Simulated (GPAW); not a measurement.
## PbI2 (P-3m1): G0W0 on several meshes in GPAW

Wanted: mesh dependence and cost of G0W0 for PbI2 (P-3m1).

Main program and level: GPAW 26.7.0; PBE and many-body steps on it, plane waves.

**1. Starting point**

Symmetry: P-3m1, No. 164, trigonal system. Conventional cell: a = 4.555 Å, b = 4.555 Å, c = 6.977 Å, α = 90.00°, β = 90.00°, γ = 120.00°. Nearest to Pb lie 6 I at 3.21 Å. Nearest to I lie 3 Pb at 3.21 Å. Farther neighbours and most contacts between anions are not listed.

Coordinates:

```xyz
3
Lattice="4.5550 0.0000 0.0000 -2.2775 3.9447 0.0000 0.0000 0.0000 6.9770" Properties=species:S:1:pos:R:3 pbc="T T T"
Pb    0.0000    0.0000    0.0000
I     0.0000    2.6298    1.8489
I     2.2775    1.3149    5.1281
```

The cell and positions come from the Crystallography Open Database and are kept as given unless a step says otherwise. Spin-orbit coupling is left out unless a step names it.

**2. Empty states on the mesh, 3×3×2 mesh, 431 bands**

This step: GPAW 26.7.0; DFT, PBE, plane waves, PAW.

The sums over transitions need many empty states on a uniform mesh; this step solves for them.

Contents of run.py:

```python
import json
import numpy as np
from gpaw.mpi import world
from gpaw import GPAW

calc = GPAW('gs.gpw').fixed_density(kpts={'size': (3, 3, 2), 'gamma': True},
    parallel={'domain': 1, 'band': 1},
    txt='nscf.txt')
calc.diagonalize_full_hamiltonian(nbands=431)
calc.write('full.gpw', mode='all')
res = {}
kpts = calc.get_ibz_k_points()
res['kpts'] = kpts
res['eigenvalues'] = [calc.get_eigenvalues(kpt=k) for k in range(len(kpts))]
res['n_electrons'] = calc.get_number_of_electrons()

if world.rank == 0:
    with open('result.json', 'w') as f:
        json.dump(res, f, default=lambda x: x.tolist())
```

On the command line:

```console
> mpirun -n 4 gpaw python run.py
```

Numbers of over 12 decimals in the logs are rounded to 6 here.

The program printed:

```text
Diagonalizing LCAO Hamiltonian
Converting LCAO to pw mode
convergence criteria:
- Maximum integral of absolute [eigenst]ate change: 4e-08 eV^2 / valence electron
maximum number of iterations: 100

SCF iterations
|iter     |     time |      energy | eigst |  dens |
|iter:   1|  |             | +1.07 |       |
|iter:   2|  |             | -0.03 |       |
|iter:   3|  |             | -1.09 |       |
[...]
|iter:   9|  |             | -6.23 |       |
|iter:  10|  |             | -6.96 |       |
|iter:  11|  |             | -7.61c|       |
SCF steps: 11
  __  _  _
 | _ |_)|_||  |
 |__||  | ||/\| - 26.7.0

Input parameters:
  mode=PW(ecut=450.000000),
  convergence={'density': 1e-06, 'bands': -3},
  gpts=array([24, 24, 35]),
  kpts=MonkhorstPack(size=(3, 3, 2), gamma=True),
  maxiter=100,
  nbands=21,
  occupations=Occupations(name='fermi-dirac', width=0.001, fixmagmom=False),
  parallel={'domain': 1, 'band': 1},
  xc=XC(name='PBE')
Matrix size: 2683x2683
# Writing to full.gpw (mode='all')
  [... matrices ...]

timing:  # [seconds]
  Total: 40.882  # ━━━━━━━━━━━━━━━━━━━━━━━━━━━━━━━━━━━━━━━━━━━━━━━━━━━━━━━━━━
```

The job ended after 45 s (4 MPI ranks of Arm Neoverse V1, shared host; peak memory 2.6 GiB).

This step gave:

| Item | Value |
| --- | --- |
| gap | 2.196 eV |
| k of the valence top | 0, 0, 0.5 |
| k of the conduction bottom | 0, 0, 0.5 |
| least direct gap | 2.196 eV |
| k points computed | 6 |
| lowest point of the top converged band, above the valence top | 122.2808 eV |

On this mesh the gap is 2.196 eV.

**3. 3×3×2**

G0W0 replaces the xc potential by the self-energy, built once from these orbitals. Only a window of levels is corrected, while the sums run over the empty bands that the input names.

This step: G0W0 on PBE, plane waves, PAW.

Contents of run.py:

```python
import json
import numpy as np
from gpaw.mpi import world
from gpaw.response.g0w0 import G0W0

gw = G0W0('full.gpw',
    filename='gw',
    kpts=[0, 1],
    bands=(12, 16),
    ecut=39,
    nbands=69,
    integrate_gamma='WS',
    ppa=True)
gw.calculate()
res = {mode: {k: v for k, v in r.items() if k != 'sigma_eskwn'}
       for mode, r in gw.all_results.items()}

if world.rank == 0:
    with open('result.json', 'w') as f:
        json.dump(res, f, default=lambda x: x.tolist())
```

On the command line:

```console
> mpirun -n 4 gpaw python run.py
```

The program printed:

```text
Using integrator: PointIntegrator
FrequencyGridDescriptor(from 0.000+0.000j to 0.000+27.211j eV, 2 points)
Nonperiodic BCs:  [False False False]
Using integrator: PointIntegrator
FrequencyGridDescriptor(from 0.000+0.000j to 0.000+27.211j eV, 2 points)
Nonperiodic BCs:  [False False False]
  ___  _ _ _
 |   || | | |
 | | || | | |
 |__ ||_____|
 |___|

BZ k-points: Symmetries present (total): 12

  [... matrices ...]
18 k-points: 3 x 3 x 2 Monkhorst-Pack grid + [0.000000,0.000000,1/4]
6 k-points in the irreducible part of the Brillouin zone
       k-points in crystal coordinates                weights
   0:     0.00000000    0.00000000    0.00000000          1/18
   1:     0.00000000    0.00000000    0.50000000          1/18
   2:     0.33333333    0.00000000    0.00000000          6/18
   3:     0.33333333    0.00000000    0.50000000          6/18
   4:     0.33333333    0.33333333    0.00000000          2/18
   5:     0.33333333    0.33333333    0.50000000          2/18

Distributing spins, k-points and bands (1 x 2 x 4) over 4 processes
Number of blocks: 1

Quasi particle states:
k-points (IBZ indices): [0, 1]
Band range: (12, 16)
  [... matrices ...]
Computational parameters:
Plane wave cut-off: 39 eV
Number of bands: 69
Coulomb cutoff: None
Broadening: 0.1 eV

fxc modes: GW
Kernel: RPA
Using Godby-Needs plasmon-pole approximation:
  Fitting energy: i*E0, E0 = 1.000 Hartree
Summing all q:

Calculating screened Coulomb potential
No Coulomb truncation
FrequencyGridDescriptor(from 0.000+0.000j to 0.000+27.211j eV, 2 points)
Removing empty qpoint cache files...

Calculating chi0 body with:
    Ground state adapter containing:
    Number of spins: 1
    Number of kpoints: 18
    Number of irreducible kpoints: 6
    Number of completely occupied states: 14
    Number of partially occupied states: 14
    Occupied states memory: 4.306640625 M / cpu

    Linear response parametrization:
    q_c: [0.0, 0.0, 0.0]
    Number of frequency points: 2
    Planewave cutoff: 39.0
    Number of bands: 69
    Number of planewaves: 73
    Broadening (eta): 1e-06
    comm.size: 4
    kncomm.size: 4
    blockcomm.size: 1

    Memory estimate of potentially large arrays:
        chi0_wGG: 0.162628 M / cpu
Integrating chi0 body.

Symmetries of q_c:
    Direct symmetries (Uq -> q): 12
    Indirect symmetries (TUq -> q): 0
In total 12 allowed symmetries.

  [... matrices ...]
6 groups of equivalent kpoints. 66.666667% reduction.

Integral kind: response function
Integrating chi0 head and wings.

Symmetries of q_c:
    Direct symmetries (Uq -> q): 12
    Indirect symmetries (TUq -> q): 0
In total 12 allowed symmetries.

  [... matrices ...]
6 groups of equivalent kpoints. 66.666667% reduction.

Integral kind: response function wings

Calculating chi0 body with:
    Ground state adapter containing:
    Number of spins: 1
    Number of kpoints: 18
    Number of irreducible kpoints: 6
    Number of completely occupied states: 14
    Number of partially occupied states: 14
    Occupied states memory: 4.306640625 M / cpu

[... the further q-points ...]

Results:
f:      Occupation numbers
eps:     KS-eigenvalues [eV]
vxc:     KS vxc [eV]
exx:     Exact exchange [eV]
sigma:   Self-energies [eV]
dsigma:  Self-energy derivatives
Z:       Renormalization factors
qp:      QP-energies [eV]

k-point 0 (0): (0.000, 0.000, 0.000)                GW
band       f     eps     vxc     exx   sigma  dsigma       Z      qp
                                                                   GW
  12   1.000   1.761 -14.513 -17.404   2.490  -0.265   0.791   1.444
  13   1.000   1.986 -14.620 -17.272   2.410  -0.264   0.791   1.795
  14   0.000   5.152 -11.101  -7.430  -2.882  -0.225   0.816   5.796
  15   0.000   6.051 -12.349  -8.495  -2.795  -0.232   0.812   6.911

k-point 1 (1): (0.000, 0.000, 0.500)                GW
band       f     eps     vxc     exx   sigma  dsigma       Z      qp
                                                                   GW
  12   1.000   1.938 -14.719 -17.519   2.445  -0.261   0.793   1.657
  13   1.000   2.718 -15.313 -17.210   1.871  -0.247   0.802   2.698
  14   0.000   4.914 -10.973  -7.298  -2.918  -0.222   0.819   5.534
  15   0.000   5.860 -12.015  -8.253  -2.764  -0.229   0.814   6.672
```

It took 12 s on 4 MPI ranks; peak memory 1.2 GiB; 47 s of CPU time.

This step gave:

* G0W0 gap on the points computed: 2.836 eV
* least direct G0W0 gap on the computed points: 2.836 eV
* Z at the valence top: 0.8022
* Z at the conduction bottom: 0.8186
* starting gap on the mesh: 2.196 eV
* k of the valence top: 0, 0, 0.5
* k of the conduction bottom: 0, 0, 0.5

The gap on the mesh goes from 2.20 eV to 2.84 eV, a correction of +0.64 eV.

**4. Empty states on the mesh, 3×3×4 mesh, 79 bands**

This step: DFT, PBE, plane waves, PAW.

Contents of run.py:

```python
import json
import numpy as np
from gpaw.mpi import world
from gpaw import GPAW

calc = GPAW('gs.gpw').fixed_density(kpts={'size': (3, 3, 4), 'gamma': True},
    nbands=92,
    convergence={'bands': 79},
    txt='nscf.txt')
calc.write('full.gpw', mode='all')
res = {}
kpts = calc.get_ibz_k_points()
res['kpts'] = kpts
res['eigenvalues'] = [calc.get_eigenvalues(kpt=k) for k in range(len(kpts))]
res['n_electrons'] = calc.get_number_of_electrons()

if world.rank == 0:
    with open('result.json', 'w') as f:
        json.dump(res, f, default=lambda x: x.tolist())
```

On the command line:

```console
> mpirun -n 4 gpaw python run.py
```

The program printed:

```text
Diagonalizing LCAO Hamiltonian
Converting LCAO to pw mode
convergence criteria:
- Maximum integral of absolute [eigenst]ate change: 4e-08 eV^2 / valence electron
maximum number of iterations: 100

SCF iterations
|iter     |     time |      energy | eigst |  dens |
|iter:   1|  |             | +3.82 |       |
|iter:   2|  |             | +2.57 |       |
|iter:   3|  |             | +1.54 |       |
[...]
|iter:  12|  |             | -6.15 |       |
|iter:  13|  |             | -6.81 |       |
|iter:  14|  |             | -7.48c|       |
SCF steps: 14
  __  _  _
 | _ |_)|_||  |
 |__||  | ||/\| - 26.7.0

Input parameters:
  mode=PW(ecut=450.000000),
  convergence={'bands': 79},
  gpts=array([24, 24, 35]),
  kpts=MonkhorstPack(size=(3, 3, 4), gamma=True),
  maxiter=100,
  nbands=92,
  occupations=Occupations(name='fermi-dirac', width=0.001, fixmagmom=False),
  parallel={},
  xc=XC(name='PBE')
# Writing to full.gpw (mode='all')
  [... matrices ...]

timing:  # [seconds]
  Total: 0.067  # ━━━━━━━━━━━━━━━━━━━━━━━━━━━━━━━━━━━━━━━━━━━━━━━━━━━━━━━━━━━
```

Elapsed: 22 s, on 4 MPI ranks; peak memory 0.73 GiB; 88 s of CPU time.

This step gave:

| Quantity | Value |
| --- | --- |
| gap | 2.196 eV |
| k of the valence top | 0, 0, 0.5 |
| k of the conduction bottom | 0, 0, 0.5 |
| least direct gap | 2.196 eV |
| k points computed | 10 |
| lowest point of the top converged band, above the valence top | 33.87 eV |

On this mesh the gap is 2.196 eV.

**5. 3×3×4**

This step: G0W0 on PBE, plane waves, PAW.

Contents of run.py:

```python
import json
import numpy as np
from gpaw.mpi import world
from gpaw.response.g0w0 import G0W0

gw = G0W0('full.gpw',
    filename='gw',
    kpts=[0, 2],
    bands=(12, 16),
    ecut=39,
    nbands=69,
    integrate_gamma='WS',
    ppa=True)
gw.calculate()
res = {mode: {k: v for k, v in r.items() if k != 'sigma_eskwn'}
       for mode, r in gw.all_results.items()}

if world.rank == 0:
    with open('result.json', 'w') as f:
        json.dump(res, f, default=lambda x: x.tolist())
```

On the command line:

```console
> mpirun -n 4 gpaw python run.py
```

The program printed:

```text
Using integrator: PointIntegrator
FrequencyGridDescriptor(from 0.000+0.000j to 0.000+27.211j eV, 2 points)
Nonperiodic BCs:  [False False False]
Using integrator: PointIntegrator
FrequencyGridDescriptor(from 0.000+0.000j to 0.000+27.211j eV, 2 points)
Nonperiodic BCs:  [False False False]
  ___  _ _ _
 |   || | | |
 | | || | | |
 |__ ||_____|
 |___|

BZ k-points: Symmetries present (total): 12

  [... matrices ...]
36 k-points: 3 x 3 x 4 Monkhorst-Pack grid + [0.000000,0.000000,1/8]
10 k-points in the irreducible part of the Brillouin zone
       k-points in crystal coordinates                weights
   0:     0.00000000    0.00000000    0.00000000          1/36
   1:     0.00000000    0.00000000    0.25000000          2/36
   2:     0.00000000    0.00000000    0.50000000          1/36
[...]
8:     0.33333333    0.33333333    0.25000000          4/36
   9:     0.33333333    0.33333333    0.50000000          2/36

Distributing spins, k-points and bands (1 x 2 x 4) over 4 processes
Number of blocks: 1

Quasi particle states:
k-points (IBZ indices): [0, 2]
Band range: (12, 16)
  [... matrices ...]
Computational parameters:
Plane wave cut-off: 39 eV
Number of bands: 69
Coulomb cutoff: None
Broadening: 0.1 eV

fxc modes: GW
Kernel: RPA
Using Godby-Needs plasmon-pole approximation:
  Fitting energy: i*E0, E0 = 1.000 Hartree
Summing all q:

Calculating screened Coulomb potential
No Coulomb truncation
FrequencyGridDescriptor(from 0.000+0.000j to 0.000+27.211j eV, 2 points)
Removing empty qpoint cache files...

Calculating chi0 body with:
    Ground state adapter containing:
    Number of spins: 1
    Number of kpoints: 36
    Number of irreducible kpoints: 10
    Number of completely occupied states: 14
    Number of partially occupied states: 14
[...]
q_c: [0.0, 0.0, 0.0]
    Number of frequency points: 2
    Planewave cutoff: 39.0
    Number of bands: 69
    Number of planewaves: 73
    Broadening (eta): 1e-06
    comm.size: 4
    kncomm.size: 4
    blockcomm.size: 1

    Memory estimate of potentially large arrays:
        chi0_wGG: 0.162628 M / cpu
Integrating chi0 body.

Symmetries of q_c:
    Direct symmetries (Uq -> q): 12
    Indirect symmetries (TUq -> q): 0
In total 12 allowed symmetries.

  [... matrices ...]
10 groups of equivalent kpoints. 72.222222% reduction.

Integral kind: response function
Integrating chi0 head and wings.

Symmetries of q_c:
    Direct symmetries (Uq -> q): 12
    Indirect symmetries (TUq -> q): 0
In total 12 allowed symmetries.

  [... matrices ...]
10 groups of equivalent kpoints. 72.222222% reduction.

Integral kind: response function wings

Calculating chi0 body with:
    Ground state adapter containing:
    Number of spins: 1
    Number of kpoints: 36
    Number of irreducible kpoints: 10
    Number of completely occupied states: 14
    Number of partially occupied states: 14
    Occupied states memory: 4.306640625 M / cpu

[... the further q-points ...]

Results:
f:      Occupation numbers
eps:     KS-eigenvalues [eV]
vxc:     KS vxc [eV]
exx:     Exact exchange [eV]
sigma:   Self-energies [eV]
dsigma:  Self-energy derivatives
Z:       Renormalization factors
qp:      QP-energies [eV]

k-point 0 (0): (0.000, 0.000, 0.000)                GW
band       f     eps     vxc     exx   sigma  dsigma       Z      qp
                                                                   GW
  12   1.000   1.761 -14.513 -17.400   2.475  -0.264   0.791   1.435
  13   1.000   1.986 -14.620 -17.270   2.391  -0.263   0.792   1.781
  14   0.000   5.152 -11.101  -7.428  -2.870  -0.224   0.817   5.808
[...]
k-point 1 (2): (0.000, 0.000, 0.500)                GW
band       f     eps     vxc     exx   sigma  dsigma       Z      qp
                                                                   GW
[...]
14   0.000   4.914 -10.973  -7.319  -2.885  -0.220   0.820   5.545
  15   0.000   5.860 -12.015  -8.258  -2.750  -0.228   0.814   6.680
```

The job ended after 27 s (4 MPI ranks; peak memory 1.4 GiB; 1.8 min of CPU time).

This step gave:

```
G0W0 gap on the points computed              : 2.855 eV
least direct G0W0 gap on the computed points : 2.855 eV
Z at the valence top                         : 0.8031
Z at the conduction bottom                   : 0.8196
starting gap on the mesh                     : 2.196 eV
k of the valence top                         : 0, 0, 0.5
k of the conduction bottom                   : 0, 0, 0.5
```

Against G0W0 in GPAW (3×3×2 mesh, 69 bands, screening to 39 eV, Godby-Needs plasmon pole), the gap moves by +0.019 eV.

**6. Side by side**

Times are wall times on 4 MPI ranks of Arm Neoverse V1, shared host, good to a factor of about two.

```tsv
run	mesh	bands	screening cutoff (eV)	DFT gap (eV)	gap on the mesh (eV)	direct (eV)	time
3×3×2	3×3×2	69	39	2.196	2.836	2.836	12 s
3×3×4	3×3×4	69	39	2.196	2.855	2.855	27 s
```

**7. What came out**

```
3×3×2        : 2.836 eV
3×3×4        : 2.855 eV
known limits : not at the basis limit; no spin-orbit coupling; coarse k mesh
```

**Reading.** 3×3×4: +0.019 eV against 3×3×2. Bands and cutoff are finite, so the gap is not at the basis limit. The miss can reach some tenths of an eV and take either sign; the mesh is an error of its own. These stock PAW sets were not made for GW; the filled d or f shell of I lies in the frozen core, which bears on start and correction. In the G0W0 runs levels were corrected at 2 k points alone, so a gap called «on the mesh» is the least over those, and an edge elsewhere would be missed. The 3×3×2 mesh is coarse for this cell, which bears on the long-range parts of exchange and screening. Mesh or cutoff lie under what a gap needs, so these runs test behaviour and cost; their gaps are not to be quoted. Where an edge is built on 6p states of lead, bismuth or thallium, scalar-relativistic gaps usually stand too wide, by a few tenths to over one eV. The many-body steps are scalar-relativistic: spin-orbit coupling is not in them.

[Paths, hosts, dates, memory and timing lines, banners, echoed tables and standing remarks are left out of the program output.]

[Logs are printed without paths, hosts, clocks, repeated set-up lines and the standing remarks that a program may print on its own settings, such as how far it seeks lower states.]

[Runs of the session that timed out or met a known fault of the program may be left out.]

[Hosts, paths, dates, database ids (printed as entryN), source tags and the programs' standing remarks are cut or masked in the printed files.]
